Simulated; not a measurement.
**The hydrogen interstitial H_i (8-fold void) in SiO2 (P3_221) at charge −1**

Wanted: the geometry of H_i (8-fold void) at charge −1 in SiO2 (P3_221), and the states that it brings. We take a cell of 72 host atoms with 1 H put in.

Calculated with an electronic-structure code; plane-wave PAW DFT, PBEsol and r2SCAN; relaxation and single points of a defect supercell at fixed charge in a uniform background.

### 1. Starting point

The cell holds 73 atoms: 24 Si, 48 O and 1 H. Cell: a = 9.896 Å, b = 9.896 Å, c = 10.882 Å, α = 90.0°, β = 90.0°, γ = 120.0°. It derives from SiO2 (space group P3_221). Nearest the centre at fractional (1.000, 0.174, 0.417): H73 at 0.00 Å, O53 at 2.28 Å, O4 at 2.28 Å, O59 at 2.28 Å, O7 at 2.28 Å, O15 at 2.39 Å, O45 at 2.39 Å, Si11 at 2.48 Å. The cell carries charge −1.

Screening for the image-charge correction: ε∞ = (2.49, 2.49, 2.52), ε0 = (4.63, 4.63, 4.85), from a response run on this crystal (DFPT, PBEsol) at that run's own cell.

The cell's shortest repeat is 9.9 Å.

### 2. Relaxation, PBEsol

Each atom starts 0.05 Å or so off its site in a random direction: a symmetric start keeps its symmetry, and would miss off-centre moves and Jahn–Teller distortions. Forces are taken at one point at (¼, ¼, ¼). The cell holds 1 electron more than the neutral one, with a uniform background that keeps it neutral on the whole.

File qm1.relax/input.yaml:

```yaml
crystal:
  lattice:
    - [9.89647401, 0.0, 0.0]
    - [-4.94823701, 8.5705979, 0.0]
    - [0.0, 0.0, 10.88248217]
  atoms:
    - { symbol: Si, position: [0.0, 0.23513139, 0.16666667] }
    - { symbol: Si, position: [0.26486861, 0.26486861, 0.0] }
    - { symbol: Si, position: [0.23513139, 0.0, 0.33333333] }
    - { symbol: O, position: [0.07267881, 0.36643258, 0.27399048] }
    - { symbol: O, position: [0.29375378, 0.42732119, 0.44065715] }
    - { symbol: O, position: [0.13356742, 0.20624622, 0.10732382] }
    - { symbol: O, position: [0.20624622, 0.13356742, 0.39267618] }
    - { symbol: O, position: [0.42732119, 0.29375378, 0.05934285] }
    - { symbol: O, position: [0.36643258, 0.07267881, 0.22600952] }
    - { symbol: Si, position: [0.0, 0.23513139, 0.66666667] }
    - { symbol: Si, position: [0.26486861, 0.26486861, 0.5] }
    - { symbol: Si, position: [0.23513139, 0.0, 0.83333333] }
    - { symbol: O, position: [0.07267881, 0.36643258, 0.77399048] }
    - { symbol: O, position: [0.29375378, 0.42732119, 0.94065715] }
    - { symbol: O, position: [0.13356742, 0.20624622, 0.60732382] }
    - { symbol: O, position: [0.20624622, 0.13356742, 0.89267618] }
    - { symbol: O, position: [0.42732119, 0.29375378, 0.55934285] }
    - { symbol: O, position: [0.36643258, 0.07267881, 0.72600952] }
    - { symbol: Si, position: [0.0, 0.73513139, 0.16666667] }
    - { symbol: Si, position: [0.26486861, 0.76486861, 0.0] }
    - { symbol: Si, position: [0.23513139, 0.5, 0.33333333] }
    - { symbol: O, position: [0.07267881, 0.86643258, 0.27399048] }
    - { symbol: O, position: [0.29375378, 0.92732119, 0.44065715] }
    - { symbol: O, position: [0.13356742, 0.70624622, 0.10732382] }
    - { symbol: O, position: [0.20624622, 0.63356742, 0.39267618] }
    - { symbol: O, position: [0.42732119, 0.79375378, 0.05934285] }
    - { symbol: O, position: [0.36643258, 0.57267881, 0.22600952] }
    - { symbol: Si, position: [0.0, 0.73513139, 0.66666667] }
    - { symbol: Si, position: [0.26486861, 0.76486861, 0.5] }
    - { symbol: Si, position: [0.23513139, 0.5, 0.83333333] }
    - { symbol: O, position: [0.07267881, 0.86643258, 0.77399048] }
    - { symbol: O, position: [0.29375378, 0.92732119, 0.94065715] }
    - { symbol: O, position: [0.13356742, 0.70624622, 0.60732382] }
    - { symbol: O, position: [0.20624622, 0.63356742, 0.89267618] }
    - { symbol: O, position: [0.42732119, 0.79375378, 0.55934285] }
    - { symbol: O, position: [0.36643258, 0.57267881, 0.72600952] }
    - { symbol: Si, position: [0.5, 0.23513139, 0.16666667] }
    - { symbol: Si, position: [0.76486861, 0.26486861, 0.0] }
    - { symbol: Si, position: [0.73513139, 0.0, 0.33333333] }
    - { symbol: O, position: [0.57267881, 0.36643258, 0.27399048] }
    - { symbol: O, position: [0.79375378, 0.42732119, 0.44065715] }
    - { symbol: O, position: [0.63356742, 0.20624622, 0.10732382] }
    - { symbol: O, position: [0.70624622, 0.13356742, 0.39267618] }
    - { symbol: O, position: [0.92732119, 0.29375378, 0.05934285] }
    - { symbol: O, position: [0.86643258, 0.07267881, 0.22600952] }
    - { symbol: Si, position: [0.5, 0.23513139, 0.66666667] }
    - { symbol: Si, position: [0.76486861, 0.26486861, 0.5] }
    - { symbol: Si, position: [0.73513139, 0.0, 0.83333333] }
    - { symbol: O, position: [0.57267881, 0.36643258, 0.77399048] }
    - { symbol: O, position: [0.79375378, 0.42732119, 0.94065715] }
    - { symbol: O, position: [0.63356742, 0.20624622, 0.60732382] }
    - { symbol: O, position: [0.70624622, 0.13356742, 0.89267618] }
    - { symbol: O, position: [0.92732119, 0.29375378, 0.55934285] }
    - { symbol: O, position: [0.86643258, 0.07267881, 0.72600952] }
    - { symbol: Si, position: [0.5, 0.73513139, 0.16666667] }
    - { symbol: Si, position: [0.76486861, 0.76486861, 0.0] }
    - { symbol: Si, position: [0.73513139, 0.5, 0.33333333] }
    - { symbol: O, position: [0.57267881, 0.86643258, 0.27399048] }
    - { symbol: O, position: [0.79375378, 0.92732119, 0.44065715] }
    - { symbol: O, position: [0.63356742, 0.70624622, 0.10732382] }
    - { symbol: O, position: [0.70624622, 0.63356742, 0.39267618] }
    - { symbol: O, position: [0.92732119, 0.79375378, 0.05934285] }
    - { symbol: O, position: [0.86643258, 0.57267881, 0.22600952] }
    - { symbol: Si, position: [0.5, 0.73513139, 0.66666667] }
    - { symbol: Si, position: [0.76486861, 0.76486861, 0.5] }
    - { symbol: Si, position: [0.73513139, 0.5, 0.83333333] }
    - { symbol: O, position: [0.57267881, 0.86643258, 0.77399048] }
    - { symbol: O, position: [0.79375378, 0.92732119, 0.94065715] }
    - { symbol: O, position: [0.63356742, 0.70624622, 0.60732382] }
    - { symbol: O, position: [0.70624622, 0.63356742, 0.89267618] }
    - { symbol: O, position: [0.92732119, 0.79375378, 0.55934285] }
    - { symbol: O, position: [0.86643258, 0.57267881, 0.72600952] }
    - { symbol: H, position: [1.0, 0.173757, 0.416667] }
  host:
    repeats: [2, 2, 2]
    atoms:
      - { symbol: Si, position: [0.0, 0.47026278, 0.33333333] }
      - { symbol: Si, position: [0.52973722, 0.52973722, 0.0] }
      # ... 7 more atoms of the perfect host
total_charge: -1
basis:
  ecutwfc: 420
  xc_grid: 2
hamiltonian:
  xc: pbesol
  pseudopotentials: { kind: paw, paw: { folder: soft_1 }, xc_functional: pbe }
kpoints:
  mp_grid: { grid: [1, 1, 1], shift: [0.25, 0.25, 0.25] }
scf:
  occupations: { method: fixed }
  max_iter: 60
output:
  forces: true
  charged_corrections:
    epsilon: [2.49, 2.49, 2.52]
    static_epsilon: [4.63, 4.63, 4.85]
    defect_position: [1.0, 0.173757, 0.416667]
relax:
  f_tol: 0.02
  max_steps: 80
  random_displacement: { amplitude: 0.05, seed: 1086 }
checkpoint:
  write: "../qm1.relax.run"
  compress: false
  write_wavefunctions: true
  write_every: 100000
```

On the command line:

```sh
$ dft run input.yaml --threads 4 --pin off --max-ram 7536MiB --backend cpu --events-out ev --progress --plain --runs-dir out
```

Numbers of over 12 decimals in the logs are rounded to 6 here.

The log of the run:

```text
[... repeated set-up lines and file paths are left out, and long positions are rounded to six places ...]
Engine: dft, aarch64-unknown-linux-gnu
Pseudopotentials: kind: paw
Pseudopotential: Si, paw, valence charge 4, recommended cutoff 420 eV (normal), soft_1/Si.paw
Pseudopotential: O, paw, valence charge 6, recommended cutoff 420 eV (normal), soft_1/O.paw
Pseudopotential: H, paw, valence charge 1, recommended cutoff 420 eV (normal), soft_1/H.paw
Functional definition: PBEsol
  exchange = pbesol_x
  correlation = pbesol_c
Crystal: 73 atoms, lattice volume = 923.038 Å³
Basis set: ecut = 420 eV, 18049 PW (Γ), exchange–correlation on 144×144×150 points (8 copies of the dense FFT grid, shifted against one another)
Bands: 266, of which v1, the nominal top of the filled ones, is band 193 counted from 1 (192 counted from 0)
Symmetry: 1 space group operations
k-points: 1
Non-local potential: Si, projectors of the file, l = 0: 2, l = 1: 2, l = 2: 1
Non-local potential: O, projectors of the file, l = 0: 2, l = 1: 2, l = 2: 1
Non-local potential: H, projectors of the file, l = 0: 2, l = 1: 1
PAW form: soft (Blöchl's): semilocal exchange-correlation on the pseudo side does not see the compensation charge
PAW frozen core: Si, regenerated for the run's functional, and the local potential with it (the file was generated under x = pbe(κ = 0.804, μ = 0.219515), c = pbe(β = 0.066725))
PAW frozen core: O, regenerated for the run's functional, and the local potential with it (the file was generated under x = pbe(κ = 0.804, μ = 0.219515), c = pbe(β = 0.066725))
PAW one-centre angular grid: Si, 110 points (default); XC on 64 Gauss nodes
PAW one-centre angular grid: O, 110 points (default); XC on 64 Gauss nodes
PAW one-centre angular grid: H, 110 points (default); XC on 64 Gauss nodes
Initial density: superposition of atomic densities (chi_scale 0.1, normalization cell), built separately for each of the 2 bonded fragments (scf.initial_density.interfragment_charge_transfer: auto; true builds it for the cell as a whole; [...]
Initial wavefunctions: pseudopotential atomic-orbital guess
Functional: x = pbesol(κ = 0.804, μ = 0.123457), c = pbesol(β = 0.046)
SCF iter   1: F=—  HF=-41954.105371 eV  |F-HF|=—  |Δ(HF+E_count)|=         —  Δρ=1.18e-1  dr2=1.20e2  ethr=3.10e-3  ⟨swp⟩=5.0  Hψ=870  notcnv=0  defer=69
preconditioner: auto → Resta (q_TF=auto, 2.359 Å⁻¹)  ε∞=2.8  [insulator: Δε(μ)=2.857 eV  Ē_g=17.762 eV  n_scr=212 (ndim 8)  ℏωp=24.0 eV  f_vac=0.005  ε∞_Penn≈2.8]
SCF iter   2: F=—  HF=-41922.183528 eV  |F-HF|=—  |Δ(HF+E_count)|=    3.19e1  Δρ=4.22e-2  dr2=7.61e0  ethr=3.10e-3  ⟨swp⟩=3.0  Hψ=621  notcnv=0  defer=69
SCF iter   3: F=—  HF=-41921.226148 eV  |F-HF|=—  |Δ(HF+E_count)|=   9.57e-1  Δρ=1.99e-2  dr2=2.13e0  ethr=1.97e-3  ⟨swp⟩=2.0  Hψ=277  notcnv=0  defer=71
SCF iter   4: F=—  HF=-41921.394979 eV  |F-HF|=—  |Δ(HF+E_count)|=   1.69e-1  Δρ=8.37e-3  dr2=1.27e0  ethr=5.52e-4  ⟨swp⟩=3.0  Hψ=422  notcnv=0  defer=71
SCF iter   5: F=—  HF=-41921.184982 eV  |F-HF|=—  |Δ(HF+E_count)|=   2.10e-1  Δρ=2.21e-3  dr2=9.10e-2  ethr=3.30e-4  ⟨swp⟩=2.0  Hψ=276  notcnv=0  defer=71
SCF iter   6: F=—  HF=-41921.205838 eV  |F-HF|=—  |Δ(HF+E_count)|=   2.09e-2  Δρ=1.78e-3  dr2=5.34e-2  ethr=2.36e-5  ⟨swp⟩=3.0  Hψ=383  notcnv=0  defer=71
SCF iter   7: F=—  HF=-41921.205187 eV  |F-HF|=—  |Δ(HF+E_count)|=   6.51e-4  Δρ=7.85e-4  dr2=1.21e-2  ethr=1.38e-5  ⟨swp⟩=2.0  Hψ=201  notcnv=0  defer=71
SCF iter   8: F=—  HF=-41921.204595 eV  |F-HF|=—  |Δ(HF+E_count)|=   5.93e-4  Δρ=1.61e-4  dr2=3.06e-4  ethr=3.13e-6  ⟨swp⟩=2.0  Hψ=337  notcnv=0  defer=71
SCF iter   9: F=—  HF=-41921.203699 eV  |F-HF|=—  |Δ(HF+E_count)|=   8.96e-4  Δρ=4.70e-5  dr2=3.09e-5  ethr=7.93e-8  ⟨swp⟩=3.0  Hψ=349  notcnv=0  defer=70
SCF iter  10: F=—  HF=-41921.203712 eV  |F-HF|=—  |Δ(HF+E_count)|=   1.29e-5  Δρ=4.08e-5  dr2=4.00e-5  ethr=2.59e-9  ⟨swp⟩=6.0  Hψ=822  notcnv=0
SCF iter  11: F=-41921.203704 eV  HF=-41921.203710 eV  |F-HF|=5.78e-6  |Δ(HF+E_count)|=   2.43e-6  Δρ=1.92e-5  dr2=7.35e-6  ethr=2.59e-9  ⟨swp⟩=3.0  Hψ=769  notcnv=0
SCF 1 converged in 11 iterations: F = -41921.203704 eV  dr2 = 7.35e-6
  greatest PAW one-centre occupation: 0.866 electrons in one spin orbital (limit 2), on the O atom at site 6 (counted from 0), in its partial waves of l = 0
relax step   1: F+E_penalty+E_count = -41921.20370376 eV  Δ(F+E_penalty+E_count) = +0.000e0 eV  max|allowed force component| = 4.552e0 eV/Å  Δτ_max = 0.0000 Å  (11 SCF iters, dr2 threshold 1.00e-5 eV, accepted)
[... the SCF cycles and remarks between the steps are left out from here to the last step ...]
relax step   2: F+E_penalty+E_count = -41923.42535137 eV  Δ(F+E_penalty+E_count) = -2.222e0 eV  max|allowed force component| = 3.101e0 eV/Å  Δτ_max = 0.1988 Å  (6 SCF iters, dr2 threshold 1.00e-4 eV, accepted)
relax step   3: F+E_penalty+E_count = -41925.38602895 eV  Δ(F+E_penalty+E_count) = -1.961e0 eV  max|allowed force component| = 1.828e0 eV/Å  Δτ_max = 0.2000 Å  (6 SCF iters, dr2 threshold 1.00e-4 eV, accepted)
relax step   4: F+E_penalty+E_count = -41926.11318116 eV  Δ(F+E_penalty+E_count) = -7.272e-1 eV  max|allowed force component| = 5.144e-1 eV/Å  Δτ_max = 0.2000 Å  (6 SCF iters, dr2 threshold 1.00e-4 eV, accepted)
relax step   5: F+E_penalty+E_count = -41926.15101058 eV  Δ(F+E_penalty+E_count) = -3.783e-2 eV  max|allowed force component| = 3.848e-1 eV/Å  Δτ_max = 0.0271 Å  (5 SCF iters, dr2 threshold 2.09e-5 eV, accepted)
relax step   6: F+E_penalty+E_count = -41926.38114272 eV  Δ(F+E_penalty+E_count) = -2.301e-1 eV  max|allowed force component| = 1.056e0 eV/Å  Δτ_max = 0.1950 Å  (6 SCF iters, dr2 threshold 1.17e-5 eV, accepted)
relax step   7: F+E_penalty+E_count = -41926.60543276 eV  Δ(F+E_penalty+E_count) = -2.243e-1 eV  max|allowed force component| = 8.130e-1 eV/Å  Δτ_max = 0.1956 Å  (5 SCF iters, dr2 threshold 1.00e-4 eV, accepted)
relax step   8: F+E_penalty+E_count = -41926.68953229 eV  Δ(F+E_penalty+E_count) = -8.410e-2 eV  max|allowed force component| = 1.027e0 eV/Å  Δτ_max = 0.1477 Å  (6 SCF iters, dr2 threshold 1.00e-4 eV, accepted)
relax step   9: F+E_penalty+E_count = -41926.85918857 eV  Δ(F+E_penalty+E_count) = -1.697e-1 eV  max|allowed force component| = 3.335e-1 eV/Å  Δτ_max = 0.2000 Å  (6 SCF iters, dr2 threshold 1.00e-4 eV, accepted)
relax step  10: F+E_penalty+E_count = -41926.87706950 eV  Δ(F+E_penalty+E_count) = -1.788e-2 eV  max|allowed force component| = 2.452e-1 eV/Å  Δτ_max = 0.2000 Å  (7 SCF iters, dr2 threshold 1.17e-5 eV, accepted)
relax step  11: F+E_penalty+E_count = -41926.89092207 eV  Δ(F+E_penalty+E_count) = -1.385e-2 eV  max|allowed force component| = 1.350e-1 eV/Å  Δτ_max = 0.0789 Å  (6 SCF iters, dr2 threshold 6.35e-6 eV, accepted)
relax step  12: F+E_penalty+E_count = -41926.89401806 eV  Δ(F+E_penalty+E_count) = -3.096e-3 eV  max|allowed force component| = 2.632e-2 eV/Å  Δτ_max = 0.0476 Å  (5 SCF iters, dr2 threshold 5.52e-6 eV, accepted)
SCF iter   1: F=—  HF=-41926.895945 eV  |F-HF|=—  |Δ(HF+E_count)|=         —  Δρ=7.14e-4  dr2=2.94e-3  ethr=9.09e-6  ⟨swp⟩=5.0  Hψ=533  notcnv=0  defer=71
SCF iter   2: F=—  HF=-41926.895210 eV  |F-HF|=—  |Δ(HF+E_count)|=   7.35e-4  Δρ=3.89e-4  dr2=9.02e-4  ethr=7.62e-7  ⟨swp⟩=3.0  Hψ=422  notcnv=0  defer=71
SCF iter   3: F=—  HF=-41926.895012 eV  |F-HF|=—  |Δ(HF+E_count)|=   1.97e-4  Δρ=1.23e-4  dr2=9.52e-5  ethr=2.34e-7  ⟨swp⟩=2.0  Hψ=353  notcnv=0  defer=70
SCF iter   4: F=—  HF=-41926.894074 eV  |F-HF|=—  |Δ(HF+E_count)|=   9.38e-4  Δρ=3.27e-5  dr2=5.10e-6  ethr=2.47e-8  ⟨swp⟩=2.0  Hψ=355  notcnv=0  defer=67
SCF iter   5: F=—  HF=-41926.894076 eV  |F-HF|=—  |Δ(HF+E_count)|=   1.33e-6  Δρ=1.07e-5  dr2=9.10e-7  ethr=1.32e-9  ⟨swp⟩=2.0  Hψ=361  notcnv=0  defer=67
SCF iter   6: F=—  HF=-41926.894076 eV  |F-HF|=—  |Δ(HF+E_count)|=   1.47e-7  Δρ=3.76e-6  dr2=1.10e-7  ethr=2.36e-10  ⟨swp⟩=2.0  Hψ=347  notcnv=0  defer=67
SCF iter   7: F=-41926.894076 eV  HF=-41926.894076 eV  |F-HF|=3.57e-10  |Δ(HF+E_count)|=   2.04e-8  Δρ=1.78e-6  dr2=2.41e-8  ethr=2.59e-11  ⟨swp⟩=5.0  Hψ=903  notcnv=0
SCF 13 converged in 7 iterations: F = -41926.894076 eV  dr2 = 2.41e-8
relax step  13: F+E_penalty+E_count = -41926.89407566 eV  Δ(F+E_penalty+E_count) = -5.760e-5 eV  max|allowed force component| = 1.392e-2 eV/Å  Δτ_max = 0.0104 Å  (7 SCF iters, accepted)
NSCF: frozen V_eff on 1 k-points
the band table was solved once a step of the walk had ended and its energy, with any forces and stress, was formed, with the checks that follow a solve (1445 applications of the Hamiltonian). They found nothing against the state; [...]
SCF converged after 7 iterations
Free energy (F): -41926.894076 eV
Harris-Foulkes:  -41926.894076 eV  (|F-HF|=3.57e-10)
Internal energy: -41926.894076 eV  (E = F + TS)
E sigma→0 (E₀):  -41926.894076 eV
Fermi energy:    4.440357 eV
--- Per-component energies (eV) ---
  E_band       = -1710.064064
  E_kinetic    = 9321.723372
  E_local      = -23483.209359  (includes V_loc(G=0)·N_el)
  E_nonlocal   = 3063.382295
  E_hartree    = 8566.947078
  E_xc         = -4778.546820
  E_vxc        = -5557.869479  (∫ρ·V_xc dr)
  E_paw        = -19536.666081  (= ΣΔE_a)
  E_vpaw       = -2188.027473  (= ΣTr[D̂ρ^β])
  E_aug_tail   = 0.038946  (compensation charges beyond the density's cutoff)
  E_ewald      = -15083.014784
  E_core_change = 2.451277  (= ΣΔE_core)
  E_smearing   = -0.000000  (= −TS)
  E_closure    = 0.000000  (closes the sum)
  E_deformation_potential = -11.701087  (in the stress; not in F)
  Σ components = -41926.894076   (vs F -41926.894076, Δ=0.00e0)
--- Forces (eV/Å), atoms counted from 1 ---
  atom   1  Si    -0.01131534    -0.00355572    -0.01226927
  atom   2  Si     0.00128333    -0.00508987     0.00257133
  [... 1 atom left out ...]
  atom   4  O     -0.00873674     0.00378747    -0.01062074
  atom   5  O     -0.00326157    -0.00162404     0.00983599
  [... 1 atom left out ...]
  atom   7  O     -0.00016791     0.00243478     0.00369114
  [... 3 atoms left out ...]
  atom  11  Si     0.00641524     0.00559537     0.00347303
  [... 3 atoms left out ...]
  atom  15  O     -0.00371016     0.00712807    -0.00250999
  [... 23 atoms left out ...]
  atom  39  Si    -0.00530521     0.00827888    -0.00056481
  [... 5 atoms left out ...]
  atom  45  O      0.00131114     0.00105429    -0.00021804
  [... 7 atoms left out ...]
  atom  53  O      0.00920182    -0.00072066     0.00111304
  [... 5 atoms left out ...]
  atom  59  O      0.00364069     0.00440094    -0.00556637
  [... 13 atoms left out ...]
  atom  73  H      0.00840425    -0.00516475     0.00973471
  max |Σ_I F_I| component: 4.20e-5 eV/Å
--- Charged-cell corrections in eV (Makov–Payne, q = -1.000 e, ε = [4.630, 4.630, 4.850]) ---
  F (periodic)     = -41926.894076  (uncorrected; the corrections below are reported, never added to it)
  E_corr1          = +0.446651  (monopole, q²α_M/2ε̄L, of the cell on which ε is isotropic)
  F Makov-Payne    = -41926.447424  (F + E_corr1; no measured alignment; for a localised charge, not one spread in a band: unchecked)
  no potential alignment in this run, which stands beside a crystal: run the host's input off dft write-host-input, and read the two finished runs by dft place-levels (neither reads a slab, a wire or a sheet, whose cell leaves a vacuum)
--- Band table (eV) ---
  k-point 0: bands = ["-16.9158", "-16.7598", "-16.7444", "-16.6895", [... 258 left out ...] "14.0224", "14.0285", "14.0827", "14.1301"]
--- Relaxed structure (13 steps of the walk, 13 accepted, 0 SCFs on fresh bases) ---
  F+E_penalty+E_count = -41926.89407566 eV   max|allowed force component| = 1.392e-2 eV/Å
  atoms:
    - { symbol: Si, position: [0.002542, 0.242237, 0.165692] }
    - { symbol: Si, position: [0.265464, 0.263905, 0.002619] }
    [... 1 atom left out ...]
    - { symbol: O, position: [0.075663, 0.385030, 0.262195] }
    - { symbol: O, position: [0.306790, 0.443037, 0.433279] }
    [... 1 atom left out ...]
    - { symbol: O, position: [0.224269, 0.137287, 0.381420] }
    [... 3 atoms left out ...]
    - { symbol: Si, position: [0.222035, 0.258726, 0.487773] }
    [... 3 atoms left out ...]
    - { symbol: O, position: [0.143259, 0.221588, 0.631922] }
    [... 23 atoms left out ...]
    - { symbol: Si, position: [0.740982, 0.006474, 0.336291] }
    [... 5 atoms left out ...]
    - { symbol: O, position: [0.871148, 0.081474, 0.228646] }
    [... 7 atoms left out ...]
    - { symbol: O, position: [0.915939, 0.299593, 0.580655] }
    [... 5 atoms left out ...]
    - { symbol: O, position: [0.789388, 0.921707, 0.440410] }
    [... 13 atoms left out ...]
    - { symbol: H, position: [1.060934, 0.217740, 0.438055] }
```

Run time: 2.6 min. Hardware: 4 threads of Arm Neoverse V1, shared host; peak memory 1.6 GiB; 9.9 min of CPU time.

Relaxation path:

```csv
step,energy less that of the first step (eV),largest force component (eV/Å)
1,0.0000,4.5522
2,-2.2216,3.1011
3,-4.1823,1.8284
4,-4.9095,0.5144
5,-4.9473,0.3848
6,-5.1774,1.0556
7,-5.4017,0.8130
8,-5.4858,1.0267
9,-5.6555,0.3335
10,-5.6734,0.2452
11,-5.6872,0.1350
12,-5.6903,0.0263
13,-5.6904,0.0139
```

The atoms that moved most (Å, from the sites as typed, ahead of the random displacement, the mean shift of all atoms taken out):

```csv
atom,dx,dy,dz,length
H73,0.391,0.372,0.233,0.588
Si11,-0.388,-0.058,-0.132,0.414
O15,0.026,0.126,0.268,0.298
O17,-0.262,-0.032,-0.079,0.275
O53,-0.136,0.045,0.233,0.273
Si46,-0.232,0.051,-0.126,0.269
O51,-0.195,0.055,-0.079,0.217
O4,-0.057,0.154,-0.128,0.208
```

The largest force component ends at 0.0139 eV/Å, within the tolerance of 0.02 eV/Å. The energy fell by 5.69 eV, counted from the randomly displaced start.

Neighbours of H73 at the end:

```csv
atom,distance (Å)
Si11,1.534
O7,2.217
O15,2.255
O5,2.339
O4,2.487
O53,2.507
Si10,2.712
Si21,2.767
O59,2.816
```

Among the atoms that came to bonding distance: Si11–H73 1.53 Å (from 2.48).

(Part 1 of 3 ends here.)

[Logs are printed without paths, hosts, clocks, repeated set-up lines and the standing remarks that a program may print on its own settings, such as how far it seeks lower states.]

[Hosts, paths, dates, database ids (printed as entryN), source tags and the programs' standing remarks are cut or masked in the printed files.]

[A defect's name tells the site on which it was built; relaxed atoms can leave that site.]

[For some hosts the program warned that the k-mesh of the response run may be too coarse for force constants and the static dielectric constant; such warnings are not shown here.]
